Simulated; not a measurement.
# Lu_Li in LiF (Fm-3m), charge 0, part 2 of 2

Wanted: the geometry of Lu_Li at charge 0 in LiF (Fm-3m), and the states that it brings. We take a cell of 54 host atoms with 1 Li taken out and 1 Lu put in.

Plane-wave PAW DFT, PBEsol; relaxation and single points of a defect supercell.

So far: The starting structure; Relaxation, PBEsol.

**3. Single point on the relaxed structure**

Level of this step: plane-wave PAW DFT, PBEsol; single point of a neutral defect supercell on the structure relaxed with PBEsol; PAW set soft_1.

Defect states can disperse in a cell of this size, so the energy is taken again at a 2×2×2 shifted mesh, on the relaxed structure. This run also reports how far each state near the gap is spread.

The sampling is now a 2×2×2 shifted mesh.

File q0.point/input.yaml:

```yaml
crystal:
  checkpoint: "../q0.relax.run"
  host: checkpoint
basis:
  ecutwfc: 420
  xc_grid: 2
hamiltonian:
  xc: pbesol
  pseudopotentials: { kind: paw, paw: { folder: soft_1 }, xc_functional: pbe }
kpoints:
  mp_grid: { grid: [2, 2, 2], shift: [0.5, 0.5, 0.5] }
scf:
  occupations: { method: fermi_dirac, width: 0.01 }
  max_iter: 60
output:
  forces: true
  eigenvalues: true
  charged_corrections:
    epsilon: 2.09
    static_epsilon: 9.46
    defect_position: [0.666667, 0.666667, 0.333333]
  eigenstates: { localisation: true }
  populations: true
  band_densities: [{ bands: [v1, v1] }, { bands: [c1, c1] }]
  write_density: true
  write_potential: true
  volumetric_format: npy
checkpoint:
  read: "../q0.relax.run"
  write: "../q0.point.run"
  compress: false
  write_wavefunctions: false
  write_every: 100000
```

Launch:

```console
$ dft run input.yaml --threads 4 --pin off --max-ram 7536MiB --backend cpu --events-out ev --progress --plain --runs-dir out
```

Numbers of over 12 decimals in the logs are rounded to 6 here.

The log of the run:

```text
[...]
crystal.checkpoint: the structure is that of <dir>, a `relax` run, at its step 20: its result, under pbesol at a charge of 0 e; 54 atoms read, 0 with a starting moment; crystal.structure_sha256 for this input is
Lu: projections on atomic orbitals take those of the free atom [Kr 4d10] 4f14 5s2 5p6 5d1 6s2, of charge +0.00 (hamiltonian.pseudopotentials.projection_atoms); the dataset's partial waves leave at most 4.6e-5 of an orbital's norm unspanned inside its sphere
[...]
Crystal: 54 atoms, lattice volume = 434.138 Å³
Basis set: ecut = 420 eV, 8441 PW (Γ), exchange–correlation on 120×120×120 points (8 copies of the dense FFT grid, shifted against one another)
Bands: 200, of which v1, the nominal top of the filled ones, is band 146 counted from 1 (145 counted from 0)
Symmetry: 1 space group operations
[...]
k-points: 4 of 8 (time reversal used)
[...]
Stability of the state it starts from, as read at its close in the unpolarized treatment: not read negative (Ritz values of 1 − χ₀K, real part plus size of imaginary part, from 0.91 to 2.3, by its mixing steps under no symmetry)
[...]
iter 1 solved again at ethr=5.37e-6 eV; its pass at ethr=3.10e-3 eV (dr2=1.57e-2 eV) is discarded
[...]
SCF iter   9: F=-41579.698249 eV  HF=-41579.698249 eV  |F-HF|=3.64e-10  |Δ(HF+E_count)|=   2.72e-8  Δρ=7.17e-7  dr2=1.82e-9  ethr=3.42e-11  ⟨swp⟩=7.2  Hψ=4122  notcnv=0
SCF 1 converged in 9 iterations: F = -41579.698249 eV  dr2 = 1.82e-9
[...]
SCF converged after 9 iterations
Free energy (F): -41579.698249 eV
[...]
Internal energy: -41579.698249 eV  (E = F + TS)
E sigma→0 (E₀):  -41579.698249 eV
Fermi energy:    10.231419 eV
[...]
--- Forces (eV/Å), atoms counted from 1 ---
  atom   1  Li    -0.00081090    -0.00142336    -0.01130210
  atom   2  F      0.00258480     0.00321635    -0.00352909
  [... 25 atoms left out ...]
  atom  28  F      0.00548292     0.00516508    -0.05249411
  [... 3 atoms left out ...]
  atom  32  F      0.04348913    -0.04555463    -0.03155755
  [... 1 atom left out ...]
  atom  34  F      0.05960782    -0.01696159     0.00800827
  atom  35  Li    -0.03293646     0.01057667     0.03277872
  [... 8 atoms left out ...]
  atom  44  F     -0.04455211     0.03986009    -0.02711485
  [... 1 atom left out ...]
  atom  46  F     -0.01552148     0.05908819     0.00616590
  atom  47  Li     0.00974999    -0.03326014     0.03490755
  [... 2 atoms left out ...]
  atom  50  F      0.00822017     0.00932547     0.03286493
  atom  51  Lu    -0.02857673    -0.02380035     0.02024010
  [... 1 atom left out ...]
  atom  53  Li    -0.01521920    -0.01490544    -0.00465447
  [... 1 atom left out ...]
  max |Σ_I F_I| component: 5.14e-6 eV/Å
--- Band table (eV) ---
[...]
[... further k-points left out ...]
--- Löwdin populations: 54 sites ---
  site symbol       q [e]
     0     Li      2.2200
     1      F      7.7219
  [... 25 atoms left out ...]
    27      F      7.6204
  [... 3 atoms left out ...]
    31      F      7.5633
  [... 1 atom left out ...]
    33      F      7.6180
    34     Li      2.2209
  [... 8 atoms left out ...]
    43      F      7.5631
  [... 1 atom left out ...]
    45      F      7.6175
    46     Li      2.2209
  [... 2 atoms left out ...]
    49      F      7.5633
    50     Lu     24.6972
  [... 1 atom left out ...]
    52     Li      2.2205
  [... 1 atom left out ...]
  spilling = 0.005589 (of n_electrons = 292.000000)
--- Band densities, each state counted as filled ---
  window                                       electrons  max residual (eV)  cut levels
  bands: [v1, v1]                               2.000000             1.9e-9           0
  bands: [c1, c1]                               2.000000             4.7e-4           0
```

It took 36 s on 4 threads of Arm Neoverse V1, shared host; peak memory 1.9 GiB; 2.3 min of CPU time.

Under PBEsol at a 2×2×2 shifted mesh the largest force component on this structure is 0.06 eV/Å.

States next to the filling edge at the first k-point, on the run's own zero (eigenstates.tsv). The participation number counts the atoms that a state is spread over, of 54; bands count from 0.

```csv
spin,band,energy (eV),occupation,participation,largest share on,share
both,140,3.247,2.00,1.1,Lu51,0.97
both,141,3.250,2.00,1.1,Lu51,0.97
both,142,3.300,2.00,1.1,Lu51,0.95
both,143,3.300,2.00,1.1,Lu51,0.95
both,144,3.388,2.00,1.2,Lu51,0.93
both,145,9.440,2.00,9.4,Lu51,0.25
both,146,10.929,0.00,4.1,Lu51,0.47
both,147,10.971,0.00,3.7,Lu51,0.50
both,148,11.456,0.00,30.6,Lu51,0.13
both,149,11.891,0.00,19.8,Lu51,0.13
both,150,12.163,0.00,39.5,Lu51,0.07
```

Under PBEsol at the first k-point of a 2×2×2 shifted mesh, the highest filled state is spread over 9 of 54 atoms, and the lowest empty one, 1.49 eV above it, is spread over 4 of 54 atoms.

Valence electrons by atom (Löwdin), nearest atoms first, with the excess over far atoms of the same element, which can also hold differences between inequivalent host sites (the log counts sites from 0):

```csv
atom,distance from the centre (Å),electrons,excess
Lu51,0.21,24.697,-
F28,2.16,7.620,-0.101
F46,2.16,7.617,-0.104
F34,2.17,7.618,-0.103
F44,2.18,7.563,-0.158
F32,2.18,7.563,-0.158
F50,2.20,7.563,-0.158
Li47,2.87,2.221,0.001
```

Smooth density of the highest filled band in the ac plane at fractional y = 0.667, through the centre, with atoms of Li and Lu within 0.45 Å of it.

Ten even steps from '_' (-0.03 Å⁻³) to '@' (0.20 Å⁻³), each cell a mean:
```
::::..........................::::..::------::..
..::............................::::..::::::::..
................................................
................................................
................................................
................................................
................................................
................................................
................................................
....................::::::::::::................
....................::::------::::..............
......................::--==++==--::............
......................::--++##**==::............
........................::==%%@@**::............
..........................::--++==::............
............................::..__::::..........
............................--****##==..........
..............................::::..::..........
..............................::::::--::::......
............................::--++##%%**==--::..
............................::--++##@@%%**==--::
............................::--==**######++==::
..............................::--==++****++==::
................................::--========--::
```
Columns run along a (8.5 Å), rows up along c (8.5 Å). Atoms in or near the plane, at fractional coordinates: Li at (0.01, 0.96), Li at (0.02, 0.34), Li at (0.00, 0.66), Li at (0.33, 0.00), Li at (0.32, 0.34), Li at (0.33, 0.67), Li at (0.68, 0.96), Lu at (0.68, 0.30), Li at (0.67, 0.67).

Smooth density of the lowest empty band in the ac plane at fractional y = 0.667, through the centre, with atoms of Li and Lu within 0.45 Å of it.

Ten steps, logarithmic in the rise over the least value, from '_' (0.00 Å⁻³) to '@' (0.25 Å⁻³), each cell a mean:
```
--..__________________________..--::..........__
----..__________________________----____....____
__..______________________________..____________
________________________________________________
________________________________________________
________________________________________________
________________________________________________
________________________________..______________
________________....________......______________
________________....::....__..::::..____________
________________..::----::..::--==--::__________
________________..::======----==++++--::________
__________________::==++****==++##**++--..______
__________________..--++##%%##**%%%%**==::______
____________________::==##@@@@##@@@@%%++--..____
____________________..--++##@@%%%%@@%%**==::____
____________________..--++##%%%%@@%%%%##++==::..
..__________________..--++##@@@@@@##@@@@##**==::
::..________________..--++**%%@@@@##%%@@%%##++--
--..________________..::==**##%%@@##**%%%%##**++
==::..________________..--++**######++**####**++
==::..__________________::--++******====++****++
==::..__________________..::--==++++==----==++++
--....____________________....::------::::------
```
Columns run along a (8.5 Å), rows up along c (8.5 Å). Atoms in or near the plane, at fractional coordinates: Li at (0.01, 0.96), Li at (0.02, 0.34), Li at (0.00, 0.66), Li at (0.33, 0.00), Li at (0.32, 0.34), Li at (0.33, 0.67), Li at (0.68, 0.96), Lu at (0.68, 0.30), Li at (0.67, 0.67).

Valence density in the ac plane at fractional y = 0.667, through the centre, with atoms of Li and Lu within 0.45 Å of it. It is the smooth field of the valence electrons, not physical close to the nuclei.

Ten steps, logarithmic in the rise over the least value, from '_' (0 e/Å³) to '@' (37 e/Å³), each cell a mean:
```
**++..________--++==__________==**++..________==
====..__________....__________..====..________..
__..______________________________..____________
________________________________________________
________________________________________________
______________________________..________________
--__________::==--__________..====..________..==
**--________::++**--________..++**==________..++
**==..________--++--__________--++==__________--
::::____________....____________....____________
________________________________________________
________________________________________________
____________________________....________________
__________________________..::--::..____________
==::________--==::________::==****--..________--
**++..______--**++..______::++%%@@##--________==
++++::______..==++::______..==%%@@@@**::______..
..::__________..::..________::++%%%%**::________
______________________________::==++==::________
________________________________..::::..________
____________________________________..__________
________________________________________________
____________::==--____________....____________..
==::________::++**--__________====::________..==
```
Columns run along a (8.5 Å), rows up along c (8.5 Å). Atoms in or near the plane, at fractional coordinates: Li at (0.01, 0.96), Li at (0.02, 0.34), Li at (0.00, 0.66), Li at (0.33, 0.00), Li at (0.32, 0.34), Li at (0.33, 0.67), Li at (0.68, 0.96), Lu at (0.68, 0.30), Li at (0.67, 0.67).

From the caveats of place-levels on the PBEsol run of this state at a 2×2×2 shifted mesh, each cut to its opening words:

- charge 0: its alignment with the host at atomic sites is doubtful: the cell is too small to show whether the defect's potential has decayed: take a larger one

**4. Outcome**

```yaml
charge: 0
total_moment: none, the run has no spin polarisation
energy_gained_in_the_first_finished_relaxation_of_this_state_as_set_up: 4.14 eV, from the randomly displaced start
largest_displacement_from_the_ideal_sites: 0.48 Å
neighbours_of_lu51: F 2.11, F 2.11, F 2.12, F 2.27, F 2.27, F 2.28 Å
move_of_lu51_off_its_site: 0.21 Å
highest_filled_state_at_the_first_k_point: spread over 9 of 54 atoms
lowest_empty_state_at_the_first_k_point: 1.49 eV above it, spread over 4 of 54 atoms
```

What this shows: At charge 0 the cell relaxes by 4.14 eV from its start (a figure that depends in part on that start) in its first finished relaxation; after the last one (PBEsol) atoms stand up to 0.48 Å from the ideal sites; at the first k-point the highest filled state is spread over 9 of 54 atoms and the lowest empty one lies 1.49 eV above it. place-levels (PBEsol) holds charge 0 at 0 μB, and puts (+1/0) at 7.70 eV and (0/−1) at 9.03 eV above the valence top, with a gap of 9.06 eV. The energy fell by 4.142 eV from the randomly displaced start; against the sites as typed, F50 ends farthest off, by 0.48 Å, once the mean shift is taken out. Keep in mind: the images are only 8.5 Å apart; PBEsol makes the gap too small and tends to spread out bound carriers; spin–orbit coupling, which can matter with heavy atoms, is left out.

[Logs are printed without paths, hosts, clocks, repeated set-up lines and the standing remarks that a program may print on its own settings, such as how far it seeks lower states.]

[Hosts, paths, dates, database ids (printed as entryN), source tags and the programs' standing remarks are cut or masked in the printed files.]

[A defect's name tells the site on which it was built; relaxed atoms can leave that site.]

[For some hosts the program warned that the k-mesh of the response run may be too coarse for force constants and the static dielectric constant; such warnings are not shown here.]
